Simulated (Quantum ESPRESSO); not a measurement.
# CrB2: parallel and opposed starts, part 2 of 2

A self-consistent run ends on one state, which hangs on the start. Several orders of CrB2 are started in Quantum ESPRESSO and their energies compared.

Quantum ESPRESSO 7.5; PBE; plane waves with GBRV 1.5 PBE potentials, no spin-orbit coupling.

So far, largest spin moment in the atom's sphere (μB): step 2 (start 1: ferro +) 1.26.

### 3. Run 2 (antiferro q=(0,1/2,0) +−)

The cell is doubled to 6 atoms to hold this order. The wavevector q is in fractions of the reciprocal vectors of the crystal's primitive cell, as the cells of these inputs are built from it; moments change sign between cells as cos(2π q·R).

Contents of pw.in:

```
&CONTROL
  calculation = 'scf'
  prefix = 'pwscf'
  outdir = './tmp'
  pseudo_dir = './pseudo'
  disk_io = 'nowf'
/
&SYSTEM
  ibrav = 0
  celldm(1) = 8
  nat = 6
  ntyp = 3
  ecutwfc = 40
  ecutrho = 280
  nbnd = 29
  occupations = 'smearing'
  smearing = 'fd'
  degauss = 0.00367493
  nspin = 2
  starting_magnetization(1) = 0.1786
  starting_magnetization(2) = -0.1786
  starting_magnetization(3) = 0
/
&ELECTRONS
  conv_thr = 1.2d-08
  electron_maxstep = 150
  mixing_beta = 0.3
/
ATOMIC_SPECIES
Cr1    51.9961 cr_pbe_v1.5.uspp.F.UPF
Cr2    51.9961 cr_pbe_v1.5.uspp.F.UPF
B      10.8100 b_pbe_v1.4.uspp.F.UPF
CELL_PARAMETERS alat
   0.7015608237673    0.0000000000000    0.0000000000000
  -0.7015608237673    1.2151389913461    0.0000000000000
   0.0000000000000    0.0000000000000    0.7251824003251
ATOMIC_POSITIONS crystal
Cr1     0.0000000000    0.0000000000    0.0000000000
Cr2     0.0000000000    0.5000000000    0.0000000000
B       0.3333333333    0.3333333334    0.5000000000
B       0.3333333333    0.8333333333    0.5000000000
B       0.6666666667    0.1666666666    0.5000000000
B       0.6666666667    0.6666666666    0.5000000000
K_POINTS automatic
12 6 12 0 0 0
```

Run with:

```console
> OMP_NUM_THREADS=1 mpirun -n 4 pw.x -nk 4 -in pw.in > pw.out
```

The log of the run:

```text
[banner, memory and clock lines left out]
Program PWSCF v.7.5 starts

     Message from routine setup:
     using ibrav=0 with symmetry is DISCOURAGED, use correct ibrav instead

     bravais-lattice index     =            0
     lattice parameter (alat)  =       8.0000  a.u.
     unit-cell volume          =     316.5254 (a.u.)^3
     number of atoms/cell      =            6
     number of atomic types    =            3
     number of electrons       =        40.00
     number of Kohn-Sham states=           29
     kinetic-energy cutoff     =      40.0000  Ry
     charge density cutoff     =     280.0000  Ry
     scf convergence threshold =      1.2E-08
     mixing beta               =       0.3000
     number of iterations used =            8  plain     mixing
     Exchange-correlation=  SLA  PW   PBX  PBC
                           (   1   4   3   4   0   0   0)

     celldm(1)=   8.000000  celldm(2)=   0.000000  celldm(3)=   0.000000
     celldm(4)=   0.000000  celldm(5)=   0.000000  celldm(6)=   0.000000

     crystal axes: (cart. coord. in units of alat)
               a(1) = (   0.701561   0.000000   0.000000 )
               a(2) = (  -0.701561   1.215139   0.000000 )
               a(3) = (   0.000000   0.000000   0.725182 )

     reciprocal axes: (cart. coord. in units 2 pi/alat)
               b(1) = (  1.425393  0.822951 -0.000000 )
               b(2) = (  0.000000  0.822951  0.000000 )
               b(3) = (  0.000000 -0.000000  1.378963 )

     PseudoPot. # 1 for Cr read from file:
     cr_pbe_v1.5.uspp.F.UPF
     Pseudo is Ultrasoft + core correction, Zval = 14.0

     PseudoPot. # 2 for Cr read from file:
     cr_pbe_v1.5.uspp.F.UPF
     Pseudo is Ultrasoft + core correction, Zval = 14.0

     PseudoPot. # 3 for B  read from file:
     b_pbe_v1.4.uspp.F.UPF
     Pseudo is Ultrasoft + core correction, Zval =  3.0

     atomic species   valence    mass     pseudopotential
     Cr1              14.00    51.99610     Cr( 1.00)
     Cr2              14.00    51.99610     Cr( 1.00)
     B                 3.00    10.81000     B ( 1.00)

     Starting magnetic structure
     atomic species   magnetization
     Cr1             0.179
     Cr2            -0.179
     B               0.000

      8 Sym. Ops., with inversion, found

   Cartesian axes

     site n.     atom                  positions (alat units)
         1        Cr1    tau(   1) = (   0.0000000   0.0000000   0.0000000  )
         2        Cr2    tau(   2) = (  -0.3507804   0.6075695   0.0000000  )
         3        B      tau(   3) = (  -0.0000000   0.4050463   0.3625912  )
         4        B      tau(   4) = (  -0.3507804   1.0126158   0.3625912  )
         5        B      tau(   5) = (   0.3507804   0.2025232   0.3625912  )
         6        B      tau(   6) = (   0.0000000   0.8100927   0.3625912  )

     number of k points=   175  Fermi-Dirac smearing, width (Ry)=  0.0037

     Number of k-points >= 100: set verbosity='high' to print them.

     Dense  grid:    25033 G-vectors     FFT dimensions: (  30,  60,  32)

     Smooth grid:    10819 G-vectors     FFT dimensions: (  24,  45,  24)

     Check: negative core charge=   -0.000006
     Generating pointlists ...
     new r_m :   0.2242 (alat units)  1.7940 (a.u.) for type    1
     new r_m :   0.2242 (alat units)  1.7940 (a.u.) for type    2
     new r_m :   0.1671 (alat units)  1.3367 (a.u.) for type    3

     Initial potential from superposition of free atoms

     starting charge      37.9988, renormalised to      40.0000

     negative rho (up, down):  1.827E-03 1.827E-03
     Starting wfcs are   36 randomized atomic wfcs

     Self-consistent Calculation

     iteration #  1     ecut=    40.00 Ry     beta= 0.30
     Davidson diagonalization with overlap
     ethr =  1.00E-02,  avg # of iterations =  3.3

     negative rho (up, down):  2.315E-03 2.315E-03

     total energy              =    -374.50868208 Ry
     estimated scf accuracy    <       7.79006028 Ry

     total magnetization       =    -0.00 Bohr mag/cell
     absolute magnetization    =     1.63 Bohr mag/cell

     iteration #  2     ecut=    40.00 Ry     beta= 0.30
     Davidson diagonalization with overlap
     ethr =  1.00E-02,  avg # of iterations =  3.6

     negative rho (up, down):  1.949E-03 1.948E-03

     total energy              =    -376.08213682 Ry
     estimated scf accuracy    <       3.81721666 Ry

     total magnetization       =    -0.00 Bohr mag/cell
     absolute magnetization    =     3.66 Bohr mag/cell

     [... further iterations left out ...]

     iteration # 15     ecut=    40.00 Ry     beta= 0.30
     Davidson diagonalization with overlap
     ethr =  8.54E-11,  avg # of iterations =  2.4

     negative rho (up, down):  1.729E-03 1.729E-03

     total energy              =    -376.71792020 Ry
     estimated scf accuracy    <       0.00000001 Ry

     total magnetization       =    -0.00 Bohr mag/cell
     absolute magnetization    =     3.00 Bohr mag/cell

     iteration # 16     ecut=    40.00 Ry     beta= 0.30
     Davidson diagonalization with overlap
     ethr =  3.13E-11,  avg # of iterations =  2.3

     negative rho (up, down):  1.729E-03 1.729E-03

     Magnetic moment per site  (integrated on atomic sphere of radius R)
     atom   1 (R=0.224)  charge= 11.8104  magn=  1.2902
     atom   2 (R=0.224)  charge= 11.8104  magn= -1.2903
     atom   3 (R=0.167)  charge=  1.3357  magn=  0.0078
     atom   4 (R=0.167)  charge=  1.3357  magn= -0.0078
     atom   5 (R=0.167)  charge=  1.3357  magn= -0.0078
     atom   6 (R=0.167)  charge=  1.3357  magn=  0.0078

     End of self-consistent calculation

     Number of k-points >= 100: set verbosity='high' to print the bands.

     the Fermi energy is    16.5329 ev

!    total energy              =    -376.71792022 Ry
     estimated scf accuracy    <          3.9E-09 Ry
     smearing contrib. (-TS)   =      -0.00198947 Ry
     internal energy E=F+TS    =    -376.71593075 Ry

     The total energy is F=E-TS. E is the sum of the following terms:
     one-electron contribution =    -138.60924377 Ry
     hartree contribution      =      91.85555907 Ry
     xc contribution           =     -57.23027809 Ry
     ewald contribution        =    -272.73196797 Ry

     total magnetization       =    -0.00 Bohr mag/cell
     absolute magnetization    =     3.00 Bohr mag/cell

     convergence has been achieved in  16 iterations
```

Wall time 91 s (4 MPI ranks of Intel Xeon Platinum 8259CL at 2.50GHz (Skylake/Cascade Lake), shared host); peak memory 0.56 GiB; 6.1 min of CPU time.

Spin moment in the atom's sphere by atom:

```
atom  spin moment in the atom's sphere (μB)
 Cr1                                   1.29
 Cr2                                  -1.29
  B3                                   0.01
  B4                                  -0.01
  B5                                  -0.01
  B6                                   0.01
```

Numbers from this step:

```
smearing term TS       : 0.02707 eV
magnetization          : 0 μB
absolute magnetization : 2.997 μB
final state            : antiferromagnetic
```

Spin density in the ab plane at fractional z = 0.500, with atoms of B within 0.2 Å of it.

Ten even steps from '0' (-2.40 × 1e-2 e/Å³) to '9' (2.40 × 1e-2 e/Å³):
```
655432222234556
544322222234455
332223432223344
222125521222222
112234322111111
223444432210001
356888653210012
678998764311134
789998776555567
888888877656778
777777787447877
655667776567776
444556777777655
334456777776544
234556777765543
344567777765443
455677777765544
667776567776655
777874478777777
887765677888888
776555567789998
643111346789987
321001235688865
210001223444432
111111122343221
222222212552122
344332223432223
555443222222344
665543222223455
765443222234456
```
Columns run along a (3.0 Å), rows up along b (5.9 Å). Atoms in or near the plane, at fractional coordinates: B at (0.33, 0.33), B at (0.33, 0.83), B at (0.67, 0.17), B at (0.67, 0.67).

Valence density in the ab plane at fractional z = 0.500, with atoms of B within 0.2 Å of it. It is the smooth field of the valence electrons, not physical close to the nuclei.

Ten even steps from '_' (0.20 e/Å³) to '@' (0.86 e/Å³):
```
____..::==##@@@@@@##==::..____
__..::==**%%@@@@%%**==::..____
..::==**##%%%%%%##**==::......
--==**####****####**==--::::::
++##%%%%******%%%%##++========
##@@@@%%****%%@@@@####******##
@@@@@@%%##%%@@@@@@@@%%####%%@@
@@@@%%####%%@@@@@@@@%%##%%@@@@
####******####@@@@%%****%%@@@@
++========++##%%%%******%%%%##
--::::::--==**####****####**==
........::==**##%%%%%%##**==::
______..::==**%%@@@@%%**==::..
______..::==##@@@@@@##==::..__
______..--++##@@@@##++--..____
____..::==##@@@@@@##==::..____
__..::==**%%@@@@%%**==::..____
..::==**##%%%%%%##**==::......
--==**####****####**==--::::::
++##%%%%******%%%%##++========
##@@@@%%****%%@@@@####******##
@@@@@@%%##%%@@@@@@@@%%####%%@@
@@@@%%####%%@@@@@@@@%%##%%@@@@
####******####@@@@%%****%%@@@@
++========++##%%%%******%%%%##
--::::::--==**####****####**==
........::==**##%%%%%%##**==::
______..::==**%%@@@@%%**==::..
______..::==##@@@@@@##==::..__
______..--++##@@@@##++--..____
```
Columns run along a (3.0 Å), rows up along b (5.9 Å). Atoms in or near the plane, at fractional coordinates: B at (0.33, 0.33), B at (0.33, 0.83), B at (0.67, 0.17), B at (0.67, 0.67).

### 4. Run 3 (antiferro q=(0,0,1/2) +−)

This order needs a doubled cell of 6 atoms.

Contents of pw.in:

```
&CONTROL
  calculation = 'scf'
  prefix = 'pwscf'
  outdir = './tmp'
  pseudo_dir = './pseudo'
  disk_io = 'nowf'
/
&SYSTEM
  ibrav = 0
  celldm(1) = 8
  nat = 6
  ntyp = 3
  ecutwfc = 40
  ecutrho = 280
  nbnd = 29
  occupations = 'smearing'
  smearing = 'fd'
  degauss = 0.00367493
  nspin = 2
  starting_magnetization(1) = 0.1786
  starting_magnetization(2) = -0.1786
  starting_magnetization(3) = 0
/
&ELECTRONS
  conv_thr = 1.2d-08
  electron_maxstep = 150
  mixing_beta = 0.3
/
ATOMIC_SPECIES
Cr1    51.9961 cr_pbe_v1.5.uspp.F.UPF
Cr2    51.9961 cr_pbe_v1.5.uspp.F.UPF
B      10.8100 b_pbe_v1.4.uspp.F.UPF
CELL_PARAMETERS alat
   0.7015608237673    0.0000000000000    0.0000000000000
  -0.3507804118837    0.6075694956730    0.0000000000000
   0.0000000000000    0.0000000000000    1.4503648006503
ATOMIC_POSITIONS crystal
Cr1     0.0000000000    0.0000000000    0.0000000000
Cr2     0.0000000000    0.0000000000    0.5000000000
B       0.3333333333    0.6666666667    0.2500000000
B       0.3333333333    0.6666666667    0.7500000000
B       0.6666666667    0.3333333333    0.2500000000
B       0.6666666667    0.3333333333    0.7500000000
K_POINTS automatic
12 12 6 0 0 0
```

The log of the run:

```text
     [... lines left out ...]
Program PWSCF v.7.5 starts
     [... lines left out ...]
     number of atoms/cell      =            6
     [... lines left out ...]
     number of electrons       =        40.00
     number of Kohn-Sham states=           29
     kinetic-energy cutoff     =      40.0000  Ry
     charge density cutoff     =     280.0000  Ry
     scf convergence threshold =      1.2E-08
     [... lines left out ...]
     24 Sym. Ops., with inversion, found
     [... lines left out ...]
     number of k points=    76  Fermi-Dirac smearing, width (Ry)=  0.0037
     [... lines left out ...]
     iteration # 17     ecut=    40.00 Ry     beta= 0.30
     [... lines left out ...]
     Magnetic moment per site  (integrated on atomic sphere of radius R)
     atom   1 (R=0.224)  charge= 11.8098  magn=  1.4265
     atom   2 (R=0.224)  charge= 11.8098  magn= -1.4263
     atom   3 (R=0.167)  charge=  1.3379  magn= -0.0000
     atom   4 (R=0.167)  charge=  1.3379  magn= -0.0000
     atom   5 (R=0.167)  charge=  1.3379  magn= -0.0000
     atom   6 (R=0.167)  charge=  1.3379  magn= -0.0000
     [... lines left out ...]
     the Fermi energy is    16.4560 ev
!    total energy              =    -376.70852580 Ry
     estimated scf accuracy    <          1.6E-09 Ry
     smearing contrib. (-TS)   =      -0.00366514 Ry
     [... lines left out ...]
     total magnetization       =     0.00 Bohr mag/cell
     absolute magnetization    =     3.37 Bohr mag/cell
     convergence has been achieved in  17 iterations
```

The job ended after 46 s (4 MPI ranks; peak memory 0.44 GiB).

Spin moment in the atom's sphere by atom:

```
atom  spin moment in the atom's sphere (μB)
 Cr1                                   1.43
 Cr2                                  -1.43
  B3                                   0.00
  B4                                   0.00
  B5                                   0.00
  B6                                   0.00
```

Numbers from this step:

```yaml
smearing_term_ts: 0.04987 eV
magnetization: 0 μB
absolute_magnetization: 3.372 μB
final_state: antiferromagnetic
```

### 5. Run 4, typed as antiferro q=(0,1/2,1/2) +−

The cell is doubled to 6 atoms to hold this order.

Contents of pw.in:

```
&CONTROL
  calculation = 'scf'
  prefix = 'pwscf'
  outdir = './tmp'
  pseudo_dir = './pseudo'
  disk_io = 'nowf'
/
&SYSTEM
  ibrav = 0
  celldm(1) = 8
  nat = 6
  ntyp = 3
  ecutwfc = 40
  ecutrho = 280
  nbnd = 29
  occupations = 'smearing'
  smearing = 'fd'
  degauss = 0.00367493
  nspin = 2
  starting_magnetization(1) = 0.1786
  starting_magnetization(2) = -0.1786
  starting_magnetization(3) = 0
/
&ELECTRONS
  conv_thr = 1.2d-08
  electron_maxstep = 150
  mixing_beta = 0.3
/
ATOMIC_SPECIES
Cr1    51.9961 cr_pbe_v1.5.uspp.F.UPF
Cr2    51.9961 cr_pbe_v1.5.uspp.F.UPF
B      10.8100 b_pbe_v1.4.uspp.F.UPF
CELL_PARAMETERS alat
   0.7015608237673    0.0000000000000    0.0000000000000
  -0.7015608237673    1.2151389913461    0.0000000000000
  -0.3507804118837    0.6075694956730    0.7251824003251
ATOMIC_POSITIONS crystal
Cr1     0.0000000000    0.0000000000    0.0000000000
Cr2     0.0000000000    0.5000000000    0.0000000000
B       0.3333333333    0.0833333333    0.5000000000
B       0.3333333333    0.5833333333    0.5000000000
B       0.6666666667    0.9166666666    0.5000000000
B       0.6666666667    0.4166666666    0.5000000000
K_POINTS automatic
12 6 12 0 0 0
```

The log of the run:

```text
     [... lines left out ...]
Program PWSCF v.7.5 starts
     [... lines left out ...]
     number of atoms/cell      =            6
     [... lines left out ...]
     number of electrons       =        40.00
     number of Kohn-Sham states=           29
     kinetic-energy cutoff     =      40.0000  Ry
     charge density cutoff     =     280.0000  Ry
     scf convergence threshold =      1.2E-08
     [... lines left out ...]
      8 Sym. Ops., with inversion, found
     [... lines left out ...]
     number of k points=   154  Fermi-Dirac smearing, width (Ry)=  0.0037
     [... lines left out ...]
     iteration # 15     ecut=    40.00 Ry     beta= 0.30
     [... lines left out ...]
     Magnetic moment per site  (integrated on atomic sphere of radius R)
     atom   1 (R=0.224)  charge= 11.8106  magn=  1.4253
     atom   2 (R=0.224)  charge= 11.8107  magn= -1.4253
     atom   3 (R=0.167)  charge=  1.3358  magn=  0.0000
     atom   4 (R=0.167)  charge=  1.3358  magn= -0.0000
     atom   5 (R=0.167)  charge=  1.3358  magn=  0.0000
     atom   6 (R=0.167)  charge=  1.3358  magn= -0.0000
     [... lines left out ...]
     the Fermi energy is    16.6056 ev
!    total energy              =    -376.71109366 Ry
     estimated scf accuracy    <          9.9E-09 Ry
     smearing contrib. (-TS)   =      -0.00195955 Ry
     [... lines left out ...]
     total magnetization       =    -0.00 Bohr mag/cell
     absolute magnetization    =     3.32 Bohr mag/cell
     convergence has been achieved in  15 iterations
```

Elapsed: 98 s, on 4 MPI ranks; peak memory 0.54 GiB; 6.5 min of CPU time.

Read from the output:

| Property | Result |
| --- | --- |
| smearing term TS | 0.02666 eV |
| magnetization | 0 μB |
| absolute magnetization | 3.321 μB |
| final state | antiferromagnetic |
| largest moment | 1.425 μB |

### 6. Run 5, typed as no spin polarisation

Contents of pw.in:

```
&CONTROL
  calculation = 'scf'
  prefix = 'pwscf'
  outdir = './tmp'
  pseudo_dir = './pseudo'
  disk_io = 'nowf'
/
&SYSTEM
  ibrav = 0
  celldm(1) = 8
  nat = 3
  ntyp = 2
  ecutwfc = 40
  ecutrho = 280
  nbnd = 17
  occupations = 'smearing'
  smearing = 'fd'
  degauss = 0.00367493
/
&ELECTRONS
  conv_thr = 6d-09
  electron_maxstep = 150
  mixing_beta = 0.3
/
ATOMIC_SPECIES
Cr     51.9961 cr_pbe_v1.5.uspp.F.UPF
B      10.8100 b_pbe_v1.4.uspp.F.UPF
CELL_PARAMETERS alat
   0.7015608237673    0.0000000000000    0.0000000000000
  -0.3507804118837    0.6075694956730    0.0000000000000
   0.0000000000000    0.0000000000000    0.7251824003251
ATOMIC_POSITIONS crystal
Cr      0.0000000000    0.0000000000    0.0000000000
B       0.3333333333    0.6666666667    0.5000000000
B       0.6666666667    0.3333333333    0.5000000000
K_POINTS automatic
12 12 12 0 0 0
```

The log of the run:

```text
     [... lines left out ...]
Program PWSCF v.7.5 starts
     [... lines left out ...]
     number of atoms/cell      =            3
     [... lines left out ...]
     number of electrons       =        20.00
     number of Kohn-Sham states=           17
     kinetic-energy cutoff     =      40.0000  Ry
     charge density cutoff     =     280.0000  Ry
     scf convergence threshold =      6.0E-09
     [... lines left out ...]
     24 Sym. Ops., with inversion, found
     [... lines left out ...]
     number of k points=   133  Fermi-Dirac smearing, width (Ry)=  0.0037
     [... lines left out ...]
     iteration # 12     ecut=    40.00 Ry     beta= 0.30
     [... lines left out ...]
     the Fermi energy is    16.6448 ev
!    total energy              =    -188.35022108 Ry
     estimated scf accuracy    <          8.7E-11 Ry
     smearing contrib. (-TS)   =      -0.00157898 Ry
     [... lines left out ...]
     convergence has been achieved in  12 iterations
```

The job ended after 8.9 s (4 MPI ranks; peak memory 0.28 GiB).

Read from the output:

| Property | Result |
| --- | --- |
| smearing term TS | 0.02148 eV |
| final state | non-magnetic (no spin polarisation) |

### 7. Energies of the orders

An order is kept where moments of 0.15 μB or more survive with the typed signs; meshes match where a doubled cell samples the same k points as the first cell.

Orders:

```
                     start        final state  typed order kept  energy over the lowest (meV a seeded atom)  largest site moment (μB)  net moment (μB a cell of the first run)  mesh matched  CPU time (s)
                   ferro +      ferromagnetic               yes                                       43.41                     1.256                                    1.319           yes         73.25
  antiferro q=(0,1/2,0) +-  antiferromagnetic               yes                                           0                      1.29                                        0           yes         363.4
  antiferro q=(0,0,1/2) +-  antiferromagnetic               yes                                       63.91                     1.427                                        0           yes           182
antiferro q=(0,1/2,1/2) +-  antiferromagnetic               yes                                       46.44                     1.425                                        0           yes           391
      no spin polarisation       non-magnetic                 -                                       118.9                         0                                        0           yes         34.95
```

### 8. Summary of results

```json
{"lowest state found": "antiferromagnetic (from antiferro q=(0,1/2,0) +-)", "largest site moment": "1.29 μB", "next state with moments": "ferromagnetic, 43.4 meV a seeded atom higher", "state without moments": "119 meV a seeded atom higher"}
```

What this shows: Only these 5 starts were compared; other wavevectors, canted and longer-period orders were not.

[Logs and program files are shortened in this print: banners, set-up blocks, solver, clock and traceback lines can be left out without a mark of their own.]

[Logs are printed without paths, hosts, clocks, repeated set-up lines and the standing remarks that a program may print on its own settings, such as how far it seeks lower states.]

[Hosts, paths, dates, database ids (printed as entryN), source tags and the programs' standing remarks are cut or masked in the printed files.]

[Where a cell is said to come from a database of computed structures, the database is the Materials Project.]
